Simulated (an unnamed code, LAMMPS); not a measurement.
# Settings and their price: liquid mixture of diethyl ether and H2O at 340 K (219 atoms)

Density of this cell: 0.785 g/cm³. The cell holds 219 atoms: 36 C, 37 O and 146 H. Cell: a = 13.532 Å, b = 13.532 Å, c = 13.532 Å, α = 90.0°, β = 90.0°, γ = 90.0°. 9 diethyl ether, 28 H2O placed at random, at 0.785 g/cm³; overlaps pushed apart, then 10 ps at 450 K with MMFF94 bonds, angles, torsions, charges and radii (Halgren, J. Comput. Chem. 17, 490 (1996)) in harmonic and 12-6 forms; SPC/E water (Berendsen, Grigera and Straatsma, J. Phys. Chem. 91, 6269 (1987)). Snapshot after 20 ps at 340 K and fixed volume.

Geometry: as built.

Reference run: Kohn-Sham DFT, PBE+D4, PAW (set soft_2), plane waves (unnamed code), cutoff 420 eV, Γ point, gaussian smearing of 0.05 eV.

```
r.m.s. force component                           : 0.8541 eV/Å
pressure                                         : 0.6038 GPa
gap (highest filled to lowest empty level) : 3.8 eV
SCF cycles                                       : 10
time                                             : 9.7 s on 8 threads of AMD EPYC 9R45, shared host
```

**Question.** The same geometry is run again with each of these changes. How far do the results move, and how long does each run take?
- support functions high
- dispersion D3(BJ)
- cutoff 350 eV
- accuracy high
- support functions low
- cutoff 500 eV

Each row is set against the plane-wave reference (Kohn-Sham DFT, PBE+D4, PAW (set soft_2), plane waves; r.m.s. force component 0.854 eV/Å). Energies are set beside the reference only for runs with its functional, potentials and electron count. The program adds a Pulay correction for the finite basis to its stress, so pressure follows the cutoff otherwise than in a code without one. Times are for 8 threads of AMD EPYC 9R45, shared host. The reference's time includes ELF and grids, which some other runs skip.

| run | Δ force, r.m.s. (meV/Å) | share of r.m.s. force (%) | Δ energy (meV/atom) | Δ pressure (GPa) | Δ gap (eV) | cycles | time | host memory (GiB) |
| --- | --- | --- | --- | --- | --- | --- | --- | --- |
| reference | - | - | - | - | - | 10 | 9.7 s | 3.5 |
| support functions high | 9.05 | 1.06 | -4.52 | -0.0481 | 5.0e-4 | 20 | 2.7 min | 13 |
| dispersion D3(BJ) | 3.67 | 0.43 | - | -0.0529 | 0 | 10 | 8.5 s | 3.5 |
| cutoff 350 eV | 19.6 | 2.29 | 25.3 | 0.107 | -0.0081 | 10 | 8.1 s | 2.9 |
| accuracy high | 0.009 | 0.0011 | 0 | 0 | 0 | 12 | 11 s | 3.7 |
| support functions low | 9.27 | 1.08 | -4.50 | -0.0473 | 9.0e-4 | 12 | 69 s | 6.3 |
| cutoff 500 eV | 5.32 | 0.623 | -2.98 | -0.0245 | 9.0e-4 | 10 | 12 s | 4.3 |

The change to dispersion D3(BJ) moves the forces by 3.7 meV/Å r.m.s. (0.43 %). Among numerical settings the force difference runs from 0.009 meV/Å (accuracy high) to 20 meV/Å (cutoff 350 eV). At 219 atoms the fastest of the runs at a preset level, support functions low, takes roughly 7.1 times the time of plane waves (whose run also made extra analyses, so the like-for-like ratio is larger), in 12 SCF cycles against 10. Differences between support functions and plane waves include what basis error the plane-wave run still has. 

[Logs are printed without paths, hosts, clocks, repeated set-up lines and the standing remarks that a program may print on its own settings, such as how far it seeks lower states.]

[Hosts, paths, dates, database ids (printed as entryN), source tags and the programs' standing remarks are cut or masked in the printed files.]

[The MMFF94 radii named for the starting cell were scaled by 0.96; in molecules described by MMFF94, hydrogen bound to N, O or S took a small fixed 12-6 site in their place.]
